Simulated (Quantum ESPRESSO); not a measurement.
**Moments of EuTaNO2 from a parallel start**

Does EuTaNO2 keep a moment from a parallel start?

Main program and level: Quantum ESPRESSO 7.5; PBE; plane waves with SSSP 1.3 efficiency PBE potentials, no spin-orbit coupling.

### 1. Starting point

The structure is tetragonal, space group P4/mmm (No. 123). The conventional cell has a = 4.035 Å, b = 4.035 Å, c = 4.109 Å, α = 90.00°, β = 90.00°, γ = 90.00°. Nearest to Eu lie 4 N at 2.85 Å and 8 O at 2.88 Å. Nearest to Ta lie 4 O at 2.02 Å and 2 N at 2.05 Å. N has 2 Ta at 2.05 Å and 4 Eu at 2.85 Å nearest. O has 2 Ta at 2.02 Å and 4 Eu at 2.88 Å nearest. Farther neighbours and most contacts between anions are not listed.

Coordinates:

```cif
data_structure
_symmetry_space_group_name_H-M 'P 1'
_symmetry_Int_Tables_number 1
_cell_length_a 4.0346
_cell_length_b 4.0346
_cell_length_c 4.1094
_cell_angle_alpha 90.000
_cell_angle_beta 90.000
_cell_angle_gamma 90.000
_cell_volume 66.89
loop_
_atom_site_label
_atom_site_type_symbol
_atom_site_fract_x
_atom_site_fract_y
_atom_site_fract_z
_atom_site_occupancy
Eu1 Eu 0.00000 0.00000 0.00000 1
Ta2 Ta 0.50000 0.50000 0.50000 1
N3 N 0.50000 0.50000 0.00000 1
O4 O 0.50000 0.00000 0.50000 1
O5 O 0.00000 0.50000 0.50000 1
```

The cell comes from Materials Project 2023-11-01, a database of computed structures, and need not be the stable phase.

### 2. Start 1: ferro +

The signs are those of the starting moments on the seeded atoms, the atoms that are given a moment.

pw.in reads:

```
&CONTROL
  calculation = 'scf'
  prefix = 'pwscf'
  outdir = './tmp'
  pseudo_dir = './pseudo'
  disk_io = 'nowf'
/
&SYSTEM
  ibrav = 0
  celldm(1) = 8
  nat = 5
  ntyp = 4
  ecutwfc = 60
  ecutrho = 480
  nbnd = 36
  occupations = 'smearing'
  smearing = 'fd'
  degauss = 0.00734986
  nspin = 2
  starting_magnetization(1) = 0.4118
  starting_magnetization(2) = 0
  starting_magnetization(3) = 0
  starting_magnetization(4) = 0
/
&ELECTRONS
  conv_thr = 1d-08
  electron_maxstep = 150
  mixing_beta = 0.3
/
ATOMIC_SPECIES
Eu    151.9640 Eu.paw.z_17.atompaw.wentzcovitch.v1.2.upf
Ta    180.9479 Ta_pbe_v1.uspp.F.UPF
N      14.0070 N.pbe-n-radius_5.UPF
O      15.9990 O.pbe-n-kjpaw_psl.0.1.UPF
CELL_PARAMETERS alat
   0.9530455764325    0.0000000000000    0.0000000000000
   0.0000000000000    0.9530455764325    0.0000000000000
   0.0000000000000    0.0000000000000    0.9707043584198
ATOMIC_POSITIONS crystal
Eu      0.0000000000    0.0000000000    0.0000000000
Ta      0.5000000000    0.5000000000    0.5000000000
N       0.5000000000    0.5000000000    0.0000000000
O       0.5000000000    0.0000000000    0.5000000000
O       0.0000000000    0.5000000000    0.5000000000
K_POINTS automatic
6 6 6 0 0 0
```

Command:

```sh
OMP_NUM_THREADS=1 mpirun -n 2 pw.x -nk 2 -in pw.in > pw.out
```

What it wrote:

```text
Program PWSCF v.7.5 starts

     file Eu.paw.z_17.atompaw.wentzcovitch.v1.2.upf: wavefunction(s)  6S 0P 5D 0D 4F 0F renormalized
     file O.pbe-n-kjpaw_psl.0.1.UPF: wavefunction(s)  2P renormalized
     Message from routine setup:
     using ibrav=0 with symmetry is DISCOURAGED, use correct ibrav instead

     K-points division:     npool     =       2
     Subspace diagonalization in iterative solution of the eigenvalue problem:

     G-vector sticks info
     --------------------
     sticks:   dense  smooth     PW     G-vecs:    dense   smooth      PW
     Sum        2225    1109    333                80159    28387    4625

     Using Slab Decomposition

     bravais-lattice index     =            0
     lattice parameter (alat)  =       8.0000  a.u.
     unit-cell volume          =     451.4236 (a.u.)^3
     number of atoms/cell      =            5
     number of atomic types    =            4
     number of electrons       =        47.00
     number of Kohn-Sham states=           36
     kinetic-energy cutoff     =      60.0000  Ry
     charge density cutoff     =     480.0000  Ry
     scf convergence threshold =      1.0E-08
     mixing beta               =       0.3000
     number of iterations used =            8  plain     mixing
     Exchange-correlation= SLA  PW   PBX  PBC
                           (   1   4   3   4   0   0   0)

     celldm(1)=   8.000000  celldm(2)=   0.000000  celldm(3)=   0.000000
     celldm(4)=   0.000000  celldm(5)=   0.000000  celldm(6)=   0.000000

     crystal axes: (cart. coord. in units of alat)
               a(1) = (   0.953046   0.000000   0.000000 )
               a(2) = (   0.000000   0.953046   0.000000 )
               a(3) = (   0.000000   0.000000   0.970704 )

     reciprocal axes: (cart. coord. in units 2 pi/alat)
               b(1) = (  1.049268  0.000000  0.000000 )
               b(2) = (  0.000000  1.049268  0.000000 )
               b(3) = (  0.000000  0.000000  1.030180 )

     PseudoPot. # 1 for Eu read from file:
     Eu.paw.z_17.atompaw.wentzcovitch.v1.2.upf
     Pseudo is Projector augmented-wave + core cor, Zval = 17.0
     Generated using ATOMPAW code
     Shape of augmentation charge: BESSEL
     Using radial grid of 1109 points,  8 beta functions with:
                l(1) =   0
                l(2) =   0
                l(3) =   1
                l(4) =   1
                l(5) =   2
                l(6) =   2
                l(7) =   3
                l(8) =   3
     Q(r) pseudized with 0 coefficients

     PseudoPot. # 2 for Ta read from file:
     Ta_pbe_v1.uspp.F.UPF
     Pseudo is Ultrasoft + core correction, Zval = 13.0
     Generated by new atomic code, or converted to UPF format
     Using radial grid of  921 points,  7 beta functions with:
                l(1) =   0
                l(2) =   0
                l(3) =   1
                l(4) =   1
                l(5) =   2
                l(6) =   2
                l(7) =   3
     Q(r) pseudized with  6 coefficients,  rinner =    1.300   1.300   1.300
                                                       1.300   1.300   1.300
                                                       1.300

     PseudoPot. # 3 for N  read from file:
     N.pbe-n-radius_5.UPF
     Pseudo is Ultrasoft + core correction, Zval =  5.0
     Generated using "atomic" code by A. Dal Corso  v.5.1
     Using radial grid of 1085 points,  4 beta functions with:
                l(1) =   0
                l(2) =   0
                l(3) =   1
                l(4) =   1
     Q(r) pseudized with 0 coefficients

     PseudoPot. # 4 for O  read from file:
     O.pbe-n-kjpaw_psl.0.1.UPF
     Pseudo is Projector augmented-wave + core cor, Zval =  6.0
     Generated using "atomic" code by A. Dal Corso  v.5.0.99 svn rev. 10869
     Shape of augmentation charge: BESSEL
     Using radial grid of 1095 points,  4 beta functions with:
                l(1) =   0
                l(2) =   0
                l(3) =   1
                l(4) =   1
     Q(r) pseudized with 0 coefficients

     atomic species   valence    mass     pseudopotential
     Eu               17.00   151.96400     Eu( 1.00)
     Ta               13.00   180.94790     Ta( 1.00)
     N                 5.00    14.00700     N ( 1.00)
     O                 6.00    15.99900     O ( 1.00)

     Starting magnetic structure
     atomic species   magnetization
     Eu              0.412
     Ta              0.000
     N               0.000
     O               0.000

     16 Sym. Ops., with inversion, found

   Cartesian axes

     site n.     atom                  positions (alat units)
         1        Eu     tau(   1) = (   0.0000000   0.0000000   0.0000000  )
         2        Ta     tau(   2) = (   0.4765228   0.4765228   0.4853522  )
         3        N      tau(   3) = (   0.4765228   0.4765228   0.0000000  )
         4        O      tau(   4) = (   0.4765228   0.0000000   0.4853522  )
         5        O      tau(   5) = (   0.0000000   0.4765228   0.4853522  )

     number of k points=    40  Fermi-Dirac smearing, width (Ry)=  0.0073
                       cart. coord. in units 2pi/alat
        k(    1) = (   0.0000000   0.0000000   0.0000000), wk =   0.0046296
        k(    2) = (   0.0000000   0.0000000   0.1716966), wk =   0.0092593
        k(    3) = (   0.0000000   0.0000000   0.3433933), wk =   0.0092593
        k(    4) = (   0.0000000   0.0000000  -0.5150899), wk =   0.0046296
        k(    5) = (   0.0000000   0.1748780   0.0000000), wk =   0.0185185
        [... 35 further k-points ...]

     Dense  grid:    80159 G-vectors     FFT dimensions: (  54,  54,  60)

     Smooth grid:    28387 G-vectors     FFT dimensions: (  40,  40,  40)

     Generating pointlists ...
     new r_m :   0.2780 (alat units)  2.2239 (a.u.) for type    1
     new r_m :   0.1966 (alat units)  1.5725 (a.u.) for type    2
     new r_m :   0.2002 (alat units)  1.6017 (a.u.) for type    3
     new r_m :   0.1966 (alat units)  1.5725 (a.u.) for type    4

     Initial potential from superposition of free atoms

     starting charge      46.9942, renormalised to      47.0000

     negative rho (up, down):  4.651E-02 4.672E-02
     Starting wfcs are   57 randomized atomic wfcs
     Checking if some PAW data can be deallocated...

     Self-consistent Calculation

     iteration #  1     ecut=    60.00 Ry     beta= 0.30
     Davidson diagonalization with overlap
     ethr =  1.00E-02,  avg # of iterations =  2.0

     negative rho (up, down):  4.733E-02 4.749E-02

     total energy              =    -888.05529341 Ry
     estimated scf accuracy    <       2.04874821 Ry

     total magnetization       =     7.00 Bohr mag/cell
     absolute magnetization    =     7.19 Bohr mag/cell

     iteration #  2     ecut=    60.00 Ry     beta= 0.30
     Davidson diagonalization with overlap
     ethr =  4.36E-03,  avg # of iterations =  2.2

     negative rho (up, down):  4.790E-02 4.803E-02

     total energy              =    -888.28726476 Ry
     estimated scf accuracy    <       0.42964476 Ry

     total magnetization       =     6.19 Bohr mag/cell
     absolute magnetization    =     6.37 Bohr mag/cell

     iteration #  3     ecut=    60.00 Ry     beta= 0.30
     Davidson diagonalization with overlap
     ethr =  9.14E-04,  avg # of iterations =  2.0

     negative rho (up, down):  4.827E-02 4.838E-02

     total energy              =    -888.48297594 Ry
     estimated scf accuracy    <       0.36386921 Ry

     total magnetization       =     7.00 Bohr mag/cell
     absolute magnetization    =     7.22 Bohr mag/cell

     [... further iterations left out ...]

     iteration # 20     ecut=    60.00 Ry     beta= 0.30
     Davidson diagonalization with overlap
     ethr =  6.13E-10,  avg # of iterations =  2.3

     negative rho (up, down):  4.970E-02 4.973E-02

     total energy              =    -888.51798986 Ry
     estimated scf accuracy    <       0.00000041 Ry

     total magnetization       =     6.80 Bohr mag/cell
     absolute magnetization    =     6.89 Bohr mag/cell

     iteration # 21     ecut=    60.00 Ry     beta= 0.30
     Davidson diagonalization with overlap
     ethr =  6.13E-10,  avg # of iterations =  1.8

     negative rho (up, down):  4.970E-02 4.973E-02

     total energy              =    -888.51798993 Ry
     estimated scf accuracy    <       0.00000002 Ry

     total magnetization       =     6.80 Bohr mag/cell
     absolute magnetization    =     6.89 Bohr mag/cell

     iteration # 22     ecut=    60.00 Ry     beta= 0.30
     Davidson diagonalization with overlap
     ethr =  3.82E-11,  avg # of iterations =  3.5

     negative rho (up, down):  4.970E-02 4.973E-02

     total energy              =    -888.51798993 Ry
     estimated scf accuracy    <       0.00000003 Ry

     total magnetization       =     6.80 Bohr mag/cell
     absolute magnetization    =     6.89 Bohr mag/cell

     iteration # 23     ecut=    60.00 Ry     beta= 0.30
     Davidson diagonalization with overlap
     ethr =  3.82E-11,  avg # of iterations =  2.0

     negative rho (up, down):  4.970E-02 4.973E-02

     Magnetic moment per site  (integrated on atomic sphere of radius R)
     atom   1 (R=0.278)  charge= 14.3348  magn=  6.6296
     atom   2 (R=0.197)  charge=  8.0505  magn=  0.0146
     atom   3 (R=0.200)  charge=  4.4569  magn= -0.0288
     atom   4 (R=0.197)  charge=  5.5935  magn= -0.0082
     atom   5 (R=0.197)  charge=  5.5935  magn= -0.0082

     End of self-consistent calculation

     [... lines left out ...]
     the Fermi energy is    14.6105 ev

!    total energy              =    -888.51798993 Ry
     estimated scf accuracy    <          3.3E-09 Ry
     smearing contrib. (-TS)   =      -0.00632836 Ry
     internal energy E=F+TS    =    -888.51166158 Ry

     The total energy is F=E-TS. E is the sum of the following terms:
     one-electron contribution =     -93.66469843 Ry
     hartree contribution      =      80.39527637 Ry
     xc contribution           =     -84.00037235 Ry
     ewald contribution        =    -315.38959073 Ry
     one-center paw contrib.   =    -475.85227645 Ry

     total magnetization       =     6.80 Bohr mag/cell
     absolute magnetization    =     6.89 Bohr mag/cell

     convergence has been achieved in  23 iterations

=------------------------------------------------------------------------------=
   JOB DONE.
=------------------------------------------------------------------------------=
```

Elapsed: 4.7 min, on 2 MPI ranks of AMD EPYC 7R43, shared host; peak memory 1.1 GiB.

Spin moment in the atom's sphere by atom:

| atom | spin moment in the atom's sphere (μB) |
| --- | --- |
| Eu1 | 6.63 |
| Ta2 | 0.01 |
| N3 | -0.03 |
| O4 | -0.01 |
| O5 | -0.01 |

Numbers from this step:

| Quantity | Value |
| --- | --- |
| smearing term TS | 0.08610 eV |
| magnetization | 6.796 μB |
| absolute magnetization | 6.891 μB |
| final state | ferromagnetic |

Spin density in the ac plane at fractional y = 0.500, with atoms of Ta and N and O within 0.2 Å of it.

Values in units of 1e-2 e/Å³, 14 rows by 14 columns, each cell a mean:
```
 0.5  0.4  0.2  0.0 -0.5 -1.7 -2.1 -1.4 -2.2 -1.1 -0.2  0.1  0.3  0.4
 0.3  0.3  0.2  0.0 -0.2 -0.5 -0.2  0.0 -0.4 -0.4 -0.1  0.1  0.2  0.3
 0.2  0.2  0.1  0.1  0.0 -0.1  0.0  0.1  0.0  0.0  0.0  0.1  0.2  0.2
 0.0  0.0  0.1  0.1  0.1  0.1  0.1  0.1  0.1  0.1  0.1  0.1  0.0  0.0
-0.3 -0.1  0.0  0.1  0.2  0.4  0.2  0.2  0.3  0.3  0.1  0.0 -0.1 -0.2
-1.0 -0.3  0.0  0.1  0.2  0.4  0.3  0.2  0.4  0.4  0.1  0.0 -0.1 -0.6
-0.9  0.0  0.1  0.1  0.1  0.2  0.1  0.1  0.2  0.1  0.1  0.1  0.1 -0.4
-1.1 -0.2  0.1  0.1  0.2  0.3  0.2  0.1  0.3  0.2  0.1  0.1  0.0 -0.6
-0.7 -0.2  0.0  0.1  0.2  0.5  0.3  0.2  0.4  0.4  0.2  0.0 -0.1 -0.5
-0.1 -0.1  0.0  0.1  0.2  0.2  0.2  0.1  0.2  0.2  0.1  0.0  0.0 -0.1
 0.1  0.1  0.1  0.1  0.1  0.1  0.1  0.1  0.1  0.0  0.1  0.1  0.1  0.1
 0.3  0.2  0.2  0.1 -0.1 -0.2  0.0  0.1 -0.1 -0.2  0.0  0.1  0.2  0.2
 0.4  0.3  0.2  0.0 -0.4 -0.9 -0.8 -0.3 -1.1 -0.7 -0.2  0.1  0.3  0.4
 0.5  0.4  0.2  0.0 -0.7 -2.3 -3.4 -2.7 -3.3 -1.3 -0.3  0.1  0.3  0.5
```
Columns run along a (4.0 Å), rows up along c (4.1 Å). Atoms in or near the plane, at fractional coordinates: Ta at (0.50, 0.50), N at (0.50, 0.00), O at (0.00, 0.50).

Valence density in the ac plane at fractional y = 0.500, with atoms of Ta and N and O within 0.2 Å of it. It is the smooth field of the valence electrons, not physical close to the nuclei.

Ten even steps from '0' (-1.9 e/Å³) to '9' (6.3 e/Å³), each cell a mean:
```
22223466532222
22222345432222
22222333322222
22222233322222
43222355432233
75333687743347
98434730763359
97434763753358
54323577642235
32222344322223
22222233322222
22222334322222
22223456432222
22223465532222
```
Columns run along a (4.0 Å), rows up along c (4.1 Å). Atoms in or near the plane, at fractional coordinates: Ta at (0.50, 0.50), N at (0.50, 0.00), O at (0.00, 0.50).

[end of part 1 of 2]

[Logs and program files are shortened in this print: banners, set-up blocks, solver, clock and traceback lines can be left out without a mark of their own.]

[Logs are printed without paths, hosts, clocks, repeated set-up lines and the standing remarks that a program may print on its own settings, such as how far it seeks lower states.]

[Hosts, paths, dates, database ids (printed as entryN), source tags and the programs' standing remarks are cut or masked in the printed files.]

[Where a cell is said to come from a database of computed structures, the database is the Materials Project.]
